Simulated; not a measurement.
# Levels at Γ in zinc-blende AlN from an sp³ nearest-neighbour tight-binding model

Zinc-blende AlN is the metastable cubic form of the nitride, of interest as a barrier material beside cubic GaN. Anyone who models such a layer with a few orbitals per atom needs to know whether atomic levels and a bond length suffice to place its bands. The Γ point is the simplest place to ask. The target here is the set of Kohn–Sham levels, not a measured spectrum.

## Two-level problems at Γ

Each atom carries one s and three p orbitals and couples only to its four neighbours. At Γ all neighbours enter with the same phase. The s–p couplings are proportional to the direction cosines of the bonds, which sum to zero over the tetrahedron, so s and p separate. With a for the anion N and c for the cation Al, the s states obey

$$\begin{pmatrix}\varepsilon_s^a & 4V_{ss}\\ 4V_{ss} & \varepsilon_s^c\end{pmatrix}.$$

Each p direction has a like matrix. Every squared direction cosine is 1/3, so its coupling is

$$E_{xx}=\tfrac43V_{pp\sigma}+\tfrac83V_{pp\pi}.$$

The levels lie at the mean of the two term values, plus or minus $\sqrt{\delta^2+(\text{coupling})^2}$, where $\delta$ is half the term difference.

**The s–s hopping.** In an empty lattice the antibonding s level belongs to the ⟨111⟩ plane waves, at $(\hbar^2/2m_0)\,3(2\pi/a)^2$ above the bottom. For equal atoms the model puts it at $8|V_{ss}|$. With $a=4d/\sqrt3$ this gives

$$|V_{ss}|=\frac{9\pi^2}{64}\,\frac{\hbar^2}{m_0d^2}.$$

**The p–p coupling.** It is taken from C, where both atoms are alike and the separation of the threefold levels is $2E_{xx}^0$, and scaled as $d^{-2}$. The empty lattice does not support this step. The eight ⟨111⟩ waves contain the bonding and the antibonding p triplet at the same energy, so matching at Γ would give $E_{xx}=0$. The coupling comes from the crystal potential, and its scaling is an assumption.

| quantity | symbol | value | unit | origin |
| --- | --- | --- | --- | --- |
| bond length | $d$ | 1.891 | Å | from the cell |
| s level of N | $\varepsilon_s^a$ | −0.6762 | Ha | tabulated LDA level of the free atom (pymatgen's element data) |
| p level of N | $\varepsilon_p^a$ | −0.2663 | Ha | tabulated LDA level of the free atom (pymatgen's element data) |
| s level of Al | $\varepsilon_s^c$ | −0.2869 | Ha | tabulated LDA level of the free atom (pymatgen's element data) |
| p level of Al | $\varepsilon_p^c$ | −0.1025 | Ha | tabulated LDA level of the free atom (pymatgen's element data) |
| bond length of C | $d_0$ | 1.544 | Å | from the cell |
| separation of the threefold conduction and valence levels at Γ in C | $2E_{xx}^0$ | 5.592 | eV | computed [1] |

[1] Computed: unnamed code, DFT, PBE, plane waves, PAW; PAW set soft_1.

Constants: $\hbar^2/2m_0$ = 3.81 eV Å²; $E_h$ = 27.211 eV.

## The s-like levels

$$4|V_{ss}|=4\times\frac{9\pi^2}{64}\times\frac{2\times3.81\ \text{eV Å}^2}{(1.891\ \text{Å})^2}=11.83\ \text{eV}$$

$$\delta_s=\frac{(-0.2869+0.6762)\times27.211\ \text{eV}}{2}=5.297\ \text{eV}$$

$$\Gamma_{1c}-\Gamma_{1v}=2\sqrt{5.297^2+11.83^2}\ \text{eV}=25.92\ \text{eV}$$

The hopping dominates: a change of 1 eV in $4|V_{ss}|$ moves the separation by about 1.8 eV.

## The p-like levels

$$E_{xx}=\frac{5.592\ \text{eV}}{2}\left(\frac{1.544}{1.891}\right)^2=1.864\ \text{eV}$$

$$\delta_p=\frac{(-0.1025+0.2663)\times27.211\ \text{eV}}{2}=2.229\ \text{eV}$$

$$\Gamma_{15c}-\Gamma_{15v}=2\sqrt{2.229^2+1.864^2}\ \text{eV}=5.811\ \text{eV}$$

Here the term values weigh more than the coupling. The polarity is

$$\alpha_p=\frac{2.229}{5.811/2}=0.77,$$

so the valence top sits mainly on N. The same number is the derivative of the separation with respect to the full p-term difference.

## Valence width and s-like conduction level

The width is the bonding p level less the bonding s level:

$$W=\frac{(-0.2663-0.1025+0.6762+0.2869)\times27.211}{2}-\frac{5.811}{2}+\frac{25.92}{2}=18.14\ \text{eV}$$

The s-like conduction level then lies above the valence top by

$$E_0=25.92-18.14=7.780\ \text{eV}.$$

A second estimate of the width ignores the atoms and fills a free-electron sphere with eight electrons per cell of volume $a^3/4$. With $a=4\times1.891/\sqrt3=4.367$ Å the volume is 20.82 Å³, and

$$E_F=3.81\left(\frac{3\pi^2\times8}{20.82}\right)^{2/3}\text{eV}=19.27\ \text{eV}.$$

| step | symbol | value | unit |
| --- | --- | --- | --- |
| four times the s-s hopping | $4∣V_{ss}∣$ | 11.83 | eV |
| half the difference of the s levels | $\delta_s$ | 5.297 | eV |
| separation of the two s-like levels | $\Gamma_{1c} - \Gamma_{1v}$ | 25.92 | eV |
| p-p coupling | $E_{xx}$ | 1.864 | eV |
| half the difference of the p levels | $\delta_p$ | 2.229 | eV |
| separation of the two p-like levels | $\Gamma_{15c} - \Gamma_{15v}$ | 5.811 | eV |
| valence width at Γ | $W$ | 18.14 | eV |
| s-like conduction level above the valence top | $E_0$ | 7.780 | eV |
| free-electron width for eight electrons a cell | $E_F$ | 19.27 | eV |
| polarity of the p-like valence top | $\alpha_p$ | 0.77 | – |

## What the order of the levels reveals

The model places the p-like conduction triplet about 2.0 eV below the s-like level. In zinc-blende AlN the lowest conduction state at Γ is known to be s-like, although the conduction minimum of the crystal lies at X. The worked order is therefore wrong: the s-like level is too high, the p-like level too low, or both.

Both errors are plausible. The s–s hopping depends on the bond length alone, while the N 2s orbital is compact and deep, far from a free electron. A reduction of the hopping by some 30% is conceivable. It would lower the s separation by about 6 eV, and $W$ and $E_0$ by about 3 eV each.

The Al 3p orbital is diffuse in the free atom. In the crystal it is squeezed between N atoms and must stay orthogonal to their filled states, which should raise it by several eV. Most of that rise would pass into the p separation, but little into $W$ or $E_0$, because the valence top is mainly N. The scaling of $E_{xx}$ matters less: keeping the carbon value unscaled would give about 7 eV, and no coupling at all about 4.5 eV.

These arguments give directions and rough sizes but no worked correction, so the calculated values stand and the error bars are lopsided.

## Committed values

- **Separation of the s-like levels:** 25.9 eV, +3/−7 eV. The hopping is more likely too large than too small.
- **Separation of the p-like levels:** 5.8 eV, +7/−1 eV. This is the least secure value, because it rests on the free-atom Al 3p level.
- **Valence width, tight binding:** 18.1 eV, +2/−4 eV. It carries half of the error in the s separation.
- **Valence width, free electrons:** 19.3 eV, +1/−5 eV. Electrons held largely on N should form narrower bands than a free gas of the same density.
- **s-like conduction level above the valence top:** 7.8 eV, +1/−5 eV. The hopping error and the wrong level order both point downward.

The model thus gives, from the bottom up, a bonding s level, the p-like valence top, a p-like conduction triplet and an antibonding s level. The order of the last two should not be trusted.

## Wide bars held, poor central values

| quantity | by hand | reference | unit | hand value less reference |
| --- | --- | --- | --- | --- |
| separation of the s-like levels, against the Kohn-Sham bands | 25.92 | 19.15 (a) | eV | +6.77 (+35 %) |
| separation of the p-like levels | 5.811 | 12.58 (a) | eV | −6.77 (−54 %) |
| valence width, tight binding | 18.14 | 14.96 (a) | eV | +3.18 (+21 %) |
| valence width, free electrons | 19.27 | 14.96 (a) | eV | +4.31 (+29 %) |
| s-like conduction level | 7.780 | 4.187 (a) | eV | +3.59 |

(a) Full calculation, as in [1].

All five references lie inside their bars, but this is no success for the model. The two separations use up almost the whole 7 eV allowed them, and the s-like conduction level comes out nearly twice too high. The full calculation also puts that level about 8.4 eV below the p-like triplet, where the model had it above. I had recognised the order as wrong, yet committed the uncorrected values and left the bars to absorb the error.

For the s levels the cause can be narrowed down. Even with equal term values the hopping alone would separate them by about 24 eV, already more than the reference. Within the two-level model, then, the free-electron hopping is too large, by roughly half. The full calculation for C shows that the same rule gives the s separation there to within a few per cent, so it fails on going to the polar compound. The free-electron width errs in the same direction, but polarity is not needed to explain that: in C it is too large by about a third as well.

For the p levels, the $d^{-2}$ scaling is not the main fault, since the unscaled carbon coupling gives only about 7 eV. Either the coupling must be about three times larger or the Al 3p level some 7 to 8 eV higher. The valence top favours the second. Measured from the middle of the two s levels, it agrees with the reference to about 0.2 eV. A tripled coupling would push it down by more than 3 eV, whereas a raised Al level hardly moves it. This argument assumes that the middle of the s levels is itself sound. The raised level is an effective one. Its likely source is the overlap of the Al 3p orbital with the N orbitals, which the model neglects and which pushes the antibonding triplet up; the comparison does not isolate this effect. The excited orbitals left out cannot supply the rise: an s orbital does not mix with the p triplet at Γ, and empty d orbitals lying above the triplet would push it down. That the two separations miss by equal and opposite amounts is accidental.

The reference is itself computed. Semilocal Kohn–Sham conduction levels lie too low against experiment, so the miss in $E_0$ against a measurement should be smaller. Starting structures of one or more of the runs came from the Crystallography Open Database and the Materials Project.

## The limiting inputs

Atomic levels and a bond length, even with a coupling borrowed from C, do not suffice to place the bands of AlN at Γ. The s–s hopping limits the s separation, the valence width and $E_0$. A 10% change in it moves the separation by about 2 eV and the other two by about 1 eV each, which is a quarter of the reference $E_0$. The bond length enters as $d^{-2}$ and is known far too well to matter. The p separation is limited by the effective Al 3p level: it follows a rise of that level at a rate of 0.77 at first, and closer to one as the bond becomes more polar.

Wall times in the study that this comes from, which may hold more runs than are used here (SCF and bands, PBE, 2 atoms, cutoff 420 eV), all on 1 × NVIDIA H100 80GB HBM3 (shared by up to 6 runs) with 3 threads of AMD EPYC 7R13 (Zen 3), shared host:

| formula | k-mesh | wall time |
| --- | --- | --- |
| AlN | 10×10×10 | 7.9 s |
| C | 12×12×12 | 12 s |
